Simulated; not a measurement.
## SiO2 (P3_121): Cu_Si, q = 0

Aim: the structure, spin and electronic states of Cu_Si in SiO2 (P3_121) with charge 0. The model is a cell of 72 host atoms with 1 Si taken out and 1 Cu put in.

Method: plane-wave PAW DFT, r2SCAN; relaxation and single points of a defect supercell.

## Step 1: Starting point

The cell holds 72 atoms: 23 Si, 48 O and 1 Cu. Cell: a = 9.842 Å, b = 9.842 Å, c = 10.833 Å, α = 90.0°, β = 90.0°, γ = 120.0°. It derives from SiO2 (space group P3_121). Nearest the centre at fractional (0.266, 0.266, 0.500): Cu10 at 0.00 Å, O9 at 1.61 Å, O14 at 1.61 Å, O16 at 1.62 Å, O4 at 1.62 Å, Si30 at 3.06 Å, Si38 at 3.06 Å, Si12 at 3.06 Å.

The host's dielectric constants go in as inputs: (2.49, 2.49, 2.52) for the electrons alone, (4.64, 4.64, 4.86) with the ions, computed on the host (DFPT, PBEsol, on the r2SCAN cell), and a cell off the functional's own equilibrium shifts the ionic part.

The cell's shortest repeat is 9.8 Å.

Spin is on, and the cell's moment is fixed at 3 μB.

## Step 2: Geometry, r2SCAN

Each atom starts 0.05 Å or so off its site in a random direction: a symmetric start keeps its symmetry, and would miss off-centre moves and Jahn–Teller distortions. Forces are taken at one point at (¼, ¼, ¼). The moment is locked at 3 μB to get this spin state; other moments, where tried, are runs of their own.

The input, q0_M3.relax/input.yaml:

```yaml
crystal:
  lattice:
    - [9.84220413, 0.0, 0.0]
    - [-4.92110207, 8.52359881, 0.0]
    - [0.0, 0.0, 10.83306953]
  atoms:
    - { symbol: Si, position: [0.26551436, 0.26551436, 0.0] }
    - { symbol: Si, position: [0.0, 0.23448564, 0.33333333] }
    - { symbol: Si, position: [0.23448564, 0.0, 0.16666667] }
    - { symbol: O, position: [0.13451903, 0.2066065, 0.39229212] }
    - { symbol: O, position: [0.2933935, 0.42791253, 0.05895878] }
    - { symbol: O, position: [0.07208747, 0.36548097, 0.22562545] }
    - { symbol: O, position: [0.2066065, 0.13451903, 0.10770788] }
    - { symbol: O, position: [0.36548097, 0.07208747, 0.27437455] }
    - { symbol: O, position: [0.42791253, 0.2933935, 0.44104122] }
    - { symbol: Cu, position: [0.26551436, 0.26551436, 0.5], spin: 3.0 }
    - { symbol: Si, position: [0.0, 0.23448564, 0.83333333] }
    - { symbol: Si, position: [0.23448564, 0.0, 0.66666667] }
    - { symbol: O, position: [0.13451903, 0.2066065, 0.89229212] }
    - { symbol: O, position: [0.2933935, 0.42791253, 0.55895878] }
    - { symbol: O, position: [0.07208747, 0.36548097, 0.72562545] }
    - { symbol: O, position: [0.2066065, 0.13451903, 0.60770788] }
    - { symbol: O, position: [0.36548097, 0.07208747, 0.77437455] }
    - { symbol: O, position: [0.42791253, 0.2933935, 0.94104122] }
    - { symbol: Si, position: [0.26551436, 0.76551436, 0.0] }
    - { symbol: Si, position: [0.0, 0.73448564, 0.33333333] }
    - { symbol: Si, position: [0.23448564, 0.5, 0.16666667] }
    - { symbol: O, position: [0.13451903, 0.7066065, 0.39229212] }
    - { symbol: O, position: [0.2933935, 0.92791253, 0.05895878] }
    - { symbol: O, position: [0.07208747, 0.86548097, 0.22562545] }
    - { symbol: O, position: [0.2066065, 0.63451903, 0.10770788] }
    - { symbol: O, position: [0.36548097, 0.57208747, 0.27437455] }
    - { symbol: O, position: [0.42791253, 0.7933935, 0.44104122] }
    - { symbol: Si, position: [0.26551436, 0.76551436, 0.5] }
    - { symbol: Si, position: [0.0, 0.73448564, 0.83333333] }
    - { symbol: Si, position: [0.23448564, 0.5, 0.66666667] }
    - { symbol: O, position: [0.13451903, 0.7066065, 0.89229212] }
    - { symbol: O, position: [0.2933935, 0.92791253, 0.55895878] }
    - { symbol: O, position: [0.07208747, 0.86548097, 0.72562545] }
    - { symbol: O, position: [0.2066065, 0.63451903, 0.60770788] }
    - { symbol: O, position: [0.36548097, 0.57208747, 0.77437455] }
    - { symbol: O, position: [0.42791253, 0.7933935, 0.94104122] }
    - { symbol: Si, position: [0.76551436, 0.26551436, 0.0] }
    - { symbol: Si, position: [0.5, 0.23448564, 0.33333333] }
    - { symbol: Si, position: [0.73448564, 0.0, 0.16666667] }
    - { symbol: O, position: [0.63451903, 0.2066065, 0.39229212] }
    - { symbol: O, position: [0.7933935, 0.42791253, 0.05895878] }
    - { symbol: O, position: [0.57208747, 0.36548097, 0.22562545] }
    - { symbol: O, position: [0.7066065, 0.13451903, 0.10770788] }
    - { symbol: O, position: [0.86548097, 0.07208747, 0.27437455] }
    - { symbol: O, position: [0.92791253, 0.2933935, 0.44104122] }
    - { symbol: Si, position: [0.76551436, 0.26551436, 0.5] }
    - { symbol: Si, position: [0.5, 0.23448564, 0.83333333] }
    - { symbol: Si, position: [0.73448564, 0.0, 0.66666667] }
    - { symbol: O, position: [0.63451903, 0.2066065, 0.89229212] }
    - { symbol: O, position: [0.7933935, 0.42791253, 0.55895878] }
    - { symbol: O, position: [0.57208747, 0.36548097, 0.72562545] }
    - { symbol: O, position: [0.7066065, 0.13451903, 0.60770788] }
    - { symbol: O, position: [0.86548097, 0.07208747, 0.77437455] }
    - { symbol: O, position: [0.92791253, 0.2933935, 0.94104122] }
    - { symbol: Si, position: [0.76551436, 0.76551436, 0.0] }
    - { symbol: Si, position: [0.5, 0.73448564, 0.33333333] }
    - { symbol: Si, position: [0.73448564, 0.5, 0.16666667] }
    - { symbol: O, position: [0.63451903, 0.7066065, 0.39229212] }
    - { symbol: O, position: [0.7933935, 0.92791253, 0.05895878] }
    - { symbol: O, position: [0.57208747, 0.86548097, 0.22562545] }
    - { symbol: O, position: [0.7066065, 0.63451903, 0.10770788] }
    - { symbol: O, position: [0.86548097, 0.57208747, 0.27437455] }
    - { symbol: O, position: [0.92791253, 0.7933935, 0.44104122] }
    - { symbol: Si, position: [0.76551436, 0.76551436, 0.5] }
    - { symbol: Si, position: [0.5, 0.73448564, 0.83333333] }
    - { symbol: Si, position: [0.73448564, 0.5, 0.66666667] }
    - { symbol: O, position: [0.63451903, 0.7066065, 0.89229212] }
    - { symbol: O, position: [0.7933935, 0.92791253, 0.55895878] }
    - { symbol: O, position: [0.57208747, 0.86548097, 0.72562545] }
    - { symbol: O, position: [0.7066065, 0.63451903, 0.60770788] }
    - { symbol: O, position: [0.86548097, 0.57208747, 0.77437455] }
    - { symbol: O, position: [0.92791253, 0.7933935, 0.94104122] }
  host:
    repeats: [2, 2, 2]
    atoms:
      - { symbol: Si, position: [0.53102872, 0.53102872, 0.0] }
      - { symbol: Si, position: [0.0, 0.46897128, 0.66666667] }
      # ... 7 more atoms of the perfect host
basis:
  ecutwfc: 500
  xc_grid: 2
hamiltonian:
  xc: r2scan
  pseudopotentials: { kind: paw, paw: { folder: soft_1 } }
kpoints:
  mp_grid: { grid: [1, 1, 1], shift: [0.25, 0.25, 0.25] }
magnetization:
  spin_polarized: true
  initial_magnetization: 3
  spin_locking: { lock_magnetization: hard }
scf:
  occupations: { method: fixed }
  max_iter: 60
output:
  forces: true
  charged_corrections:
    epsilon: [2.49, 2.49, 2.52]
    static_epsilon: [4.64, 4.64, 4.86]
    defect_position: [0.265514, 0.265514, 0.5]
relax:
  f_tol: 0.02
  max_steps: 80
  random_displacement: { amplitude: 0.05, seed: 3184 }
checkpoint:
  write: "../q0_M3.relax.run"
  compress: false
  write_wavefunctions: true
  write_every: 100000
```

Run with:

```
$ dft run input.yaml --threads 4 --pin off --max-ram 15073MiB --backend cpu --events-out ev --progress --plain --runs-dir out
```

Numbers of over 12 decimals in the logs are rounded to 6 here.

Output:

```text
[... repeated set-up lines and file paths are left out, and long positions are rounded to six places ...]
Warning: This run holds its total moment fixed (magnetization.spin_locking.lock_magnetization: hard) and mixes its density by anderson or broyden (scf.mixing.algorithm, typed or taken by auto). [...]
Engine: dft, aarch64-unknown-linux-gnu
Pseudopotentials: kind: paw
Pseudopotential: Si, paw, valence charge 4, recommended cutoff 500 eV (meta_gga), soft_1/Si.paw
Pseudopotential: O, paw, valence charge 6, recommended cutoff 500 eV (meta_gga), soft_1/O.paw
Pseudopotential: Cu, paw, valence charge 19, recommended cutoff 500 eV (meta_gga), soft_1/Cu.paw
Functional definition: r2SCAN
  parameter k0 = 0.174
  parameter k1 = 0.065
  parameter a1 = 4.9479
  exchange = r2scan_x(k0 = k0, k1 = k1, a1 = a1)
  correlation = r2scan_c
Crystal: 72 atoms, lattice volume = 908.797 Å³
Basis set: ecut = 500 eV, 23025 PW (Γ), exchange–correlation on 144×144×160 points (8 copies of the dense FFT grid, shifted against one another)
Bands: 273, of which v1, the nominal top of the filled ones, is band 200 counted from 1 (199 counted from 0)
Symmetry: 1 space group operations
k-points: 1
Non-local potential: Si, projectors of the file, l = 0: 2, l = 1: 2, l = 2: 1
Non-local potential: O, projectors of the file, l = 0: 2, l = 1: 2, l = 2: 1
Non-local potential: Cu, projectors of the file, l = 0: 3, l = 1: 2, l = 2: 3, l = 3: 1
PAW form: soft (Blöchl's): semilocal exchange-correlation on the pseudo side does not see the compensation charge
PAW frozen core: Si, regenerated for the run's functional (the file was generated under x = pbe(κ = 0.804, μ = 0.219515), c = pbe(β = 0.066725))
PAW frozen core: O, regenerated for the run's functional (the file was generated under x = pbe(κ = 0.804, μ = 0.219515), c = pbe(β = 0.066725))
PAW frozen core: Cu, regenerated for the run's functional (the file was generated under x = pbe(κ = 0.804, μ = 0.219515), c = pbe(β = 0.066725))
PAW one-centre angular grid: Si, 302 points (default); XC on 160 Gauss nodes
PAW one-centre angular grid: O, 302 points (default); XC on 160 Gauss nodes
PAW one-centre angular grid: Cu, 590 points (default); XC on 160 Gauss nodes
Initial density: superposition of atomic densities (chi_scale 0.1, normalization cell, long waves kept (reshape's long-wave potential 0.49 eV rms))
Starting moments: Σ|m| = 3 μB on 1 of 72 sites
Initial wavefunctions: pseudopotential atomic-orbital guess
Functional: x = r2scan, c = r2scan; τ floored in thin density (d = 2e-4 eV/Å³)
SCF iter   1: F=—  HF=-48727.435090 eV  |F-HF|=—  |Δ(HF+E_count)|=         —  Δρ=1.01e-1 (↑6.90e-2 ↓1.01e-1)  dr2=1.94e2  dr2_τ=4.00e0  dr2_m=2.17e1  M=3.000 μB ∫|m|=3.139 μB  β_m=1.20  ethr=3.10e-3  ⟨swp⟩=5.0  Hψ=1971  notcnv=0  defer=139
preconditioner: auto → Resta (q_TF=auto, 2.379 Å⁻¹)  ε∞=2.7  [insulator: Δε(μ)=0.041 eV  Ē_g=18.936 eV  n_scr=212 (ndim 8)  ℏωp=24.4 eV  f_vac=0.009  ε∞_Penn≈2.7]
spin=Collinear: Resta preconditioning applied to the charge; magnetization (m = ρ↑ − ρ↓) channel mixes plain (no charge-response kernel on spin).
SCF iter   2: F=—  HF=-48691.477276 eV  |F-HF|=—  |Δ(HF+E_count)|=    3.60e1  Δρ=8.36e-2 (↑3.81e-2 ↓8.36e-2)  dr2=5.68e1  dr2_τ=5.61e-1  dr2_m=1.97e1  M=3.000 μB ∫|m|=3.586 μB  β_m=1.20  ethr=3.10e-3  ⟨swp⟩=3.5  Hψ=1180  notcnv=0  defer=140  κ⁻¹=1.0e0(r=1)
SCF iter   3: F=—  HF=-48697.543564 eV  |F-HF|=—  |Δ(HF+E_count)|=    6.07e0  Δρ=2.80e-2 (↑2.49e-2 ↓2.80e-2)  dr2=1.72e1  dr2_τ=2.45e-1  dr2_m=1.32e0  M=3.000 μB ∫|m|=3.268 μB  β_m=1.20  ethr=3.10e-3  ⟨swp⟩=4.0  Hψ=1152  notcnv=0  defer=141  κ⁻¹=9.5e-2(r=2)
SCF iter   4: F=—  HF=-48697.302158 eV  |F-HF|=—  |Δ(HF+E_count)|=   2.41e-1  Δρ=1.46e-2 (↑1.46e-2 ↓1.43e-2)  dr2=4.12e0  dr2_τ=8.61e-2  dr2_m=6.55e-2  M=3.000 μB ∫|m|=3.168 μB  β_m=1.20  ethr=3.10e-3  ⟨swp⟩=2.5  Hψ=871  notcnv=0  defer=140  κ⁻¹=2.0e-2(r=3)
SCF iter   5: F=—  HF=-48698.584542 eV  |F-HF|=—  |Δ(HF+E_count)|=    1.28e0  Δρ=1.17e-2 (↑9.27e-3 ↓1.17e-2)  dr2=1.73e0  dr2_τ=3.37e-2  dr2_m=8.52e-2  M=3.000 μB ∫|m|=3.138 μB  β_m=1.20  ethr=1.03e-3  ⟨swp⟩=3.5  Hψ=969  notcnv=0  defer=142  κ⁻¹=2.5e-3(r=4)
SCF iter   6: F=—  HF=-48698.995145 eV  |F-HF|=—  |Δ(HF+E_count)|=   4.11e-1  Δρ=4.76e-3 (↑4.76e-3 ↓4.65e-3)  dr2=3.47e-1  dr2_τ=9.49e-3  dr2_m=7.60e-3  M=3.000 μB ∫|m|=3.138 μB  β_m=1.20  ethr=4.34e-4  ⟨swp⟩=2.0  Hψ=733  notcnv=0  defer=142  κ⁻¹=1.1e-3(r=5)
SCF iter   7: F=—  HF=-48699.102827 eV  |F-HF|=—  |Δ(HF+E_count)|=   1.08e-1  Δρ=1.91e-3 (↑9.41e-4 ↓1.91e-3)  dr2=4.26e-2  dr2_τ=6.19e-4  dr2_m=4.37e-3  M=3.000 μB ∫|m|=3.131 μB  β_m=1.20  ethr=8.70e-5  ⟨swp⟩=3.5  Hψ=891  notcnv=0  defer=143  κ⁻¹=1.3e-4(r=6)
SCF iter   8: F=—  HF=-48699.107839 eV  |F-HF|=—  |Δ(HF+E_count)|=   5.01e-3  Δρ=8.08e-4 (↑6.19e-4 ↓8.08e-4)  dr2=1.02e-2  dr2_τ=2.37e-4  dr2_m=4.23e-4  M=3.000 μB ∫|m|=3.119 μB  β_m=1.20  ethr=1.07e-5  ⟨swp⟩=2.5  Hψ=489  notcnv=0  defer=143  κ⁻¹=1.2e-5(r=7)
SCF iter   9: F=—  HF=-48699.112270 eV  |F-HF|=—  |Δ(HF+E_count)|=   4.43e-3  Δρ=4.01e-4 (↑3.22e-4 ↓4.01e-4)  dr2=2.67e-3  dr2_τ=5.90e-5  dr2_m=1.37e-4  M=3.000 μB ∫|m|=3.118 μB  β_m=1.20  ethr=2.55e-6  ⟨swp⟩=2.0  Hψ=719  notcnv=0  defer=143  κ⁻¹=3.4e-6(r=8)
[...]
relax step   2: F+E_penalty+E_count = -48701.83543754 eV  Δ(F+E_penalty+E_count) = -2.719e0 eV  max|allowed force component| = 2.794e0 eV/Å  Δτ_max = 0.0809 Å  (8 SCF iters, dr2 threshold 1.00e-4 eV, accepted)
relax step   3: F+E_penalty+E_count = -48703.67620470 eV  Δ(F+E_penalty+E_count) = -1.841e0 eV  max|allowed force component| = 8.847e-1 eV/Å  Δτ_max = 0.2000 Å  (9 SCF iters, dr2 threshold 1.00e-4 eV, accepted)
relax step   4: F+E_penalty+E_count = -48703.82660394 eV  Δ(F+E_penalty+E_count) = -1.504e-1 eV  max|allowed force component| = 2.074e-1 eV/Å  Δτ_max = 0.1457 Å  (9 SCF iters, dr2 threshold 7.84e-5 eV, accepted)
relax step   5: F+E_penalty+E_count = -48703.83822424 eV  Δ(F+E_penalty+E_count) = -1.162e-2 eV  max|allowed force component| = 4.445e-2 eV/Å  Δτ_max = 0.0372 Å  (9 SCF iters, dr2 threshold 2.69e-6 eV, accepted)
[...]
relax step   6: F+E_penalty+E_count = -48703.83889263 eV  Δ(F+E_penalty+E_count) = -6.684e-4 eV  max|allowed force component| = 1.901e-2 eV/Å  Δτ_max = 0.0145 Å  (10 SCF iters, accepted)
NSCF: frozen V_eff on 1 k-points
the band table was solved once a step of the walk had ended and its energy, with any forces and stress, was formed, with the checks that follow a solve (2967 applications of the Hamiltonian). They found nothing against the state; [...]
iter 1 solved again at ethr=8.89e-12 eV; its pass at ethr=3.10e-3 eV (dr2=3.55e-8 eV) is discarded
SCF iter   1: F=—  HF=-48703.838893 eV  |F-HF|=—  |Δ(HF+E_count)|=         —  Δρ=1.43e-6 (↑1.28e-6 ↓1.43e-6)  dr2=3.54e-8  dr2_τ=8.70e-10  dr2_m=7.95e-10  M=3.000 μB ∫|m|=3.164 μB  β_m=1.20  ethr=8.89e-12  ⟨swp⟩=1.0  Hψ=1516  notcnv=0
SCF iter   2: F=-48703.838893 eV  HF=-48703.838893 eV  |F-HF|=2.45e-8  |Δ(HF+E_count)|=   1.76e-8  Δρ=1.08e-6 (↑9.73e-7 ↓1.08e-6)  dr2=2.12e-8  dr2_τ=4.14e-10  dr2_m=5.46e-10  M=3.000 μB ∫|m|=3.164 μB  ethr=8.87e-12  ⟨swp⟩=3.0  Hψ=1127  notcnv=0
SCF 7 converged in 2 iterations: F = -48703.838893 eV  dr2 = 2.12e-8
NSCF: frozen V_eff on 1 k-points
the band table was solved once a step of the walk had ended and its energy, with any forces and stress, was formed, with the checks that follow a solve (1875 applications of the Hamiltonian). They found nothing against the state; [...]
SCF converged after 2 iterations
Stability not checked: this state was not tested for a lower state beside it, because the mixer in use, unlike msr1, does not test its closes by its own steps (another_mixer; see scf.mixing.algorithm and scf.lower_state_search)
Magnetization: 3.0000 μB (201.0000 up, 198.0000 down)
Absolute magnetization: 3.1677 μB (∫|ρ↑−ρ↓|, with the PAW one-centre terms)
Spin contamination: 0.0105 ħ² per cell (⟨S²⟩ above its minimum at these occupations)
Per-site moments (μB) at R_I (Å): [(-1.2464669651159825e-5, 0.665689), (0.00130388, 0.664401), (-4.965291227304329e-5, 0.664595), [... 69 left out ...]
Free energy (F): -48703.838893 eV
Harris-Foulkes:  -48703.838893 eV  (|F-HF|=2.45e-8)
Internal energy: -48703.838893 eV  (E = F + TS)
E sigma→0 (E₀):  -48703.838893 eV
Fermi energy:    2.444554 (↑ 2.151947, ↓ 2.444554) eV
--- Per-component energies (eV) ---
  E_band       = -2565.718885
  E_kinetic    = 9595.574447
  E_local      = -30880.947857  (includes V_loc(G=0)·N_el)
  E_nonlocal   = 3842.673507
  E_hartree    = 11871.767817
  E_xc         = -4727.504258
  E_vxc        = -6257.385920  (∫ρ·V_xc dr)
  E_paw        = -21688.986613  (= ΣΔE_a)
  E_vpaw       = -3001.609605  (= ΣTr[D̂ρ^β])
  E_aug_tail   = 0.013979  (compensation charges beyond the density's cutoff)
  E_vtau       = 392.424791  (kinetic-family band-sum trace: ∫τ·v_τ [+ j·A + Jᵃ·Aᵃ] dr)
  E_ewald      = -16712.837673
  E_core_change = -3.592242  (= ΣΔE_core)
  E_smearing   = -0.000000  (= −TS)
  E_closure    = 0.000000  (closes the sum)
  Σ components = -48703.838893   (vs F -48703.838893, Δ=0.00e0)
--- Forces (eV/Å), atoms counted from 1 ---
  atom   1  Si     0.00339173     0.00993225     0.00698107
  atom   2  Si    -0.01903146     0.01380062    -0.00613719
  [... 1 atom left out ...]
  atom   4  O      0.00578954     0.00446320     0.00611191
  [... 4 atoms left out ...]
  atom   9  O     -0.00574876    -0.00019359     0.00475778
  atom  10  Cu     0.00209811    -0.00723499    -0.00849430
  [... 1 atom left out ...]
  atom  12  Si     0.01857895    -0.00428141    -0.00068488
  [... 1 atom left out ...]
  atom  14  O     -0.00616134    -0.00280811     0.00202027
  [... 1 atom left out ...]
  atom  16  O      0.00231166     0.00488309     0.00212943
  [... 13 atoms left out ...]
  atom  30  Si     0.00303673     0.01262178    -0.00507552
  [... 1 atom left out ...]
  atom  32  O     -0.00190250    -0.00273372     0.00519686
  [... 5 atoms left out ...]
  atom  38  Si     0.01147311     0.00385643    -0.00557494
  [... 34 atoms left out ...]
  max |Σ_I F_I| component: 1.07e-3 eV/Å
--- Band table (eV) ---
  k-point 0 ↑: bands = ["-116.1552", "-71.9066", "-71.8883", "-71.8799", [... 265 left out ...] "15.0306", "15.0650", "15.0969", "15.1440"]
  k-point 0 ↓: bands = ["-114.1061", "-69.9105", "-69.8982", "-69.8956", [... 265 left out ...] "15.0731", "15.0904", "15.1192", "15.1648"]
--- Relaxed structure (6 steps of the walk, 6 accepted, 0 SCFs on fresh bases) ---
  F+E_penalty+E_count = -48703.83889263 eV   max|allowed force component| = 1.901e-2 eV/Å
  atoms:
    - { symbol: Si, position: [0.267361, 0.267698, -0.000119] }
    - { symbol: Si, position: [-0.000614, 0.231642, 0.329023] }
    [... 1 atom left out ...]
    - { symbol: O, position: [0.135287, 0.194328, 0.373114] }
    [... 4 atoms left out ...]
    - { symbol: O, position: [0.456856, 0.297235, 0.453003] }
    - { symbol: Cu, position: [0.269131, 0.269505, 0.500025] }
    [... 1 atom left out ...]
    - { symbol: Si, position: [0.231144, -0.000468, 0.670712] }
    [... 1 atom left out ...]
    - { symbol: O, position: [0.297557, 0.457375, 0.547079] }
    [... 1 atom left out ...]
    - { symbol: O, position: [0.193336, 0.135065, 0.626459] }
    [... 13 atoms left out ...]
    - { symbol: Si, position: [0.232867, 0.508038, 0.666823] }
    [... 1 atom left out ...]
    - { symbol: O, position: [0.289592, 0.935875, 0.556211] }
    [... 5 atoms left out ...]
    - { symbol: Si, position: [0.507602, 0.233021, 0.333062] }
    [... 34 atoms left out ...]
```

Elapsed: 4.1 min, on 4 threads of Arm Neoverse V2, shared host; peak memory 3.7 GiB; 16 min of CPU time.

The steps of the relaxation:

```
step  energy less that of the first step (eV)  largest force component (eV/Å)
   1                                   0.0000                          5.2001
   2                                  -2.7194                          2.7942
   3                                  -4.5601                          0.8847
   4                                  -4.7105                          0.2074
   5                                  -4.7221                          0.0444
   6                                  -4.7228                          0.0190
```

The atoms that moved most (Å, from the sites as typed, ahead of the random displacement, the mean shift of all atoms taken out):

```
atom      dx      dy      dz  length
  O9   0.269   0.032   0.131   0.301
 O14  -0.101   0.250  -0.127   0.299
 O16  -0.131   0.004   0.204   0.243
  O4   0.071  -0.105  -0.206   0.242
 O40   0.125  -0.007  -0.075   0.145
 O34  -0.067   0.104   0.073   0.144
 O45   0.095  -0.030   0.028   0.104
 O32  -0.074   0.067  -0.028   0.104
```

The largest force component ends at 0.0190 eV/Å, within the tolerance of 0.02 eV/Å. The energy fell by 4.72 eV, counted from the randomly displaced start.

Neighbours of Cu10 at the end:

```
atom  distance (Å)
 O16         1.788
  O4         1.788
 O14         1.800
  O9         1.801
Si12         3.103
 Si2         3.103
Si30         3.121
Si38         3.123
```

(Continued in part 2 of 2.)

[Logs are printed without paths, hosts, clocks, repeated set-up lines and the standing remarks that a program may print on its own settings, such as how far it seeks lower states.]

[Hosts, paths, dates, database ids (printed as entryN), source tags and the programs' standing remarks are cut or masked in the printed files.]

[A defect's name tells the site on which it was built; relaxed atoms can leave that site.]

[For some hosts the program warned that the k-mesh of the response run may be too coarse for force constants and the static dielectric constant; such warnings are not shown here.]
